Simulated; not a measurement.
# Bilayer GaS in a field along the normal: induced dipole (PBEsol)

A gate puts a field across bilayer GaS. How large is the induced dipole, and what happens to the gap?

All values are computed: unnamed code, PBEsol, plane waves, no spin–orbit coupling; sawtooth field with a dipole correction, atoms held at their zero-field places, cell area 11.13 Å². The field is the one in the vacuum. Energy changes count from the zero-field run.

```
field (V/Å)  dipole (e·Å)  energy change (meV)  gap on the path (eV)
       0.05         0.039                 -1.0                  1.83
        0.1         0.077                 -3.9                  1.82
        0.2         0.154                -15.4                  1.77
        0.3             ?                    ?                     ?
        0.4         0.309                -61.7                  1.62
```

**Fit.** A least-squares line through the shown values, as rounded, is dipole = 0.000 + 0.772 × field (V/Å); it misses them by 0.000 e·Å at most. The fit misses the rows by 0.000 e·Å on average, and their plain mean by 0.087 e·Å, so the fit does better. The slope is the electronic polarisability of the cell, α = 0.772 e·Å²/V. It also sets the energy, −αF²/2 for a sheet without a dipole of its own: -61.8 meV at 0.4 V/Å. From the weakest to the strongest field the gap on the path changes by -0.21 eV, since the field shifts the levels of one sheet against the other.

**The withheld row.** The prediction is 0.000 + 0.772 × (0.3) = 0.232 e·Å. The run gave dipole 0.231 e·Å, energy change -34.7 meV, gap on the path 1.70 eV. The miss in dipole is -0.001 e·Å, two units of the last digit or less. The mean of the shown rows would have missed by +0.086 e·Å.

Ions don't move, so the lattice part of the screening is missing; semilocal functionals overestimate polarisabilities somewhat.

Measured cost of this study's runs, whether or not they are used above (GaS, 8 atoms, cutoff 420 eV), all on 4 threads of Arm Neoverse V2, shared host:

| run | level | k-mesh | runs | wall time |
| --- | --- | --- | --- | --- |
| relaxation of atoms | PBEsol+D3(BJ) | 6×6×1 | 1 | 4.9 s |
| SCF, states at listed k-points and DOS | PBEsol | 12×12×1 | 1 | 11 s |
| SCF and bands | PBEsol | 12×12×1 | 5 | 25 to 31 s each |

[Logs are printed without paths, hosts, clocks, repeated set-up lines and the standing remarks that a program may print on its own settings, such as how far it seeks lower states.]
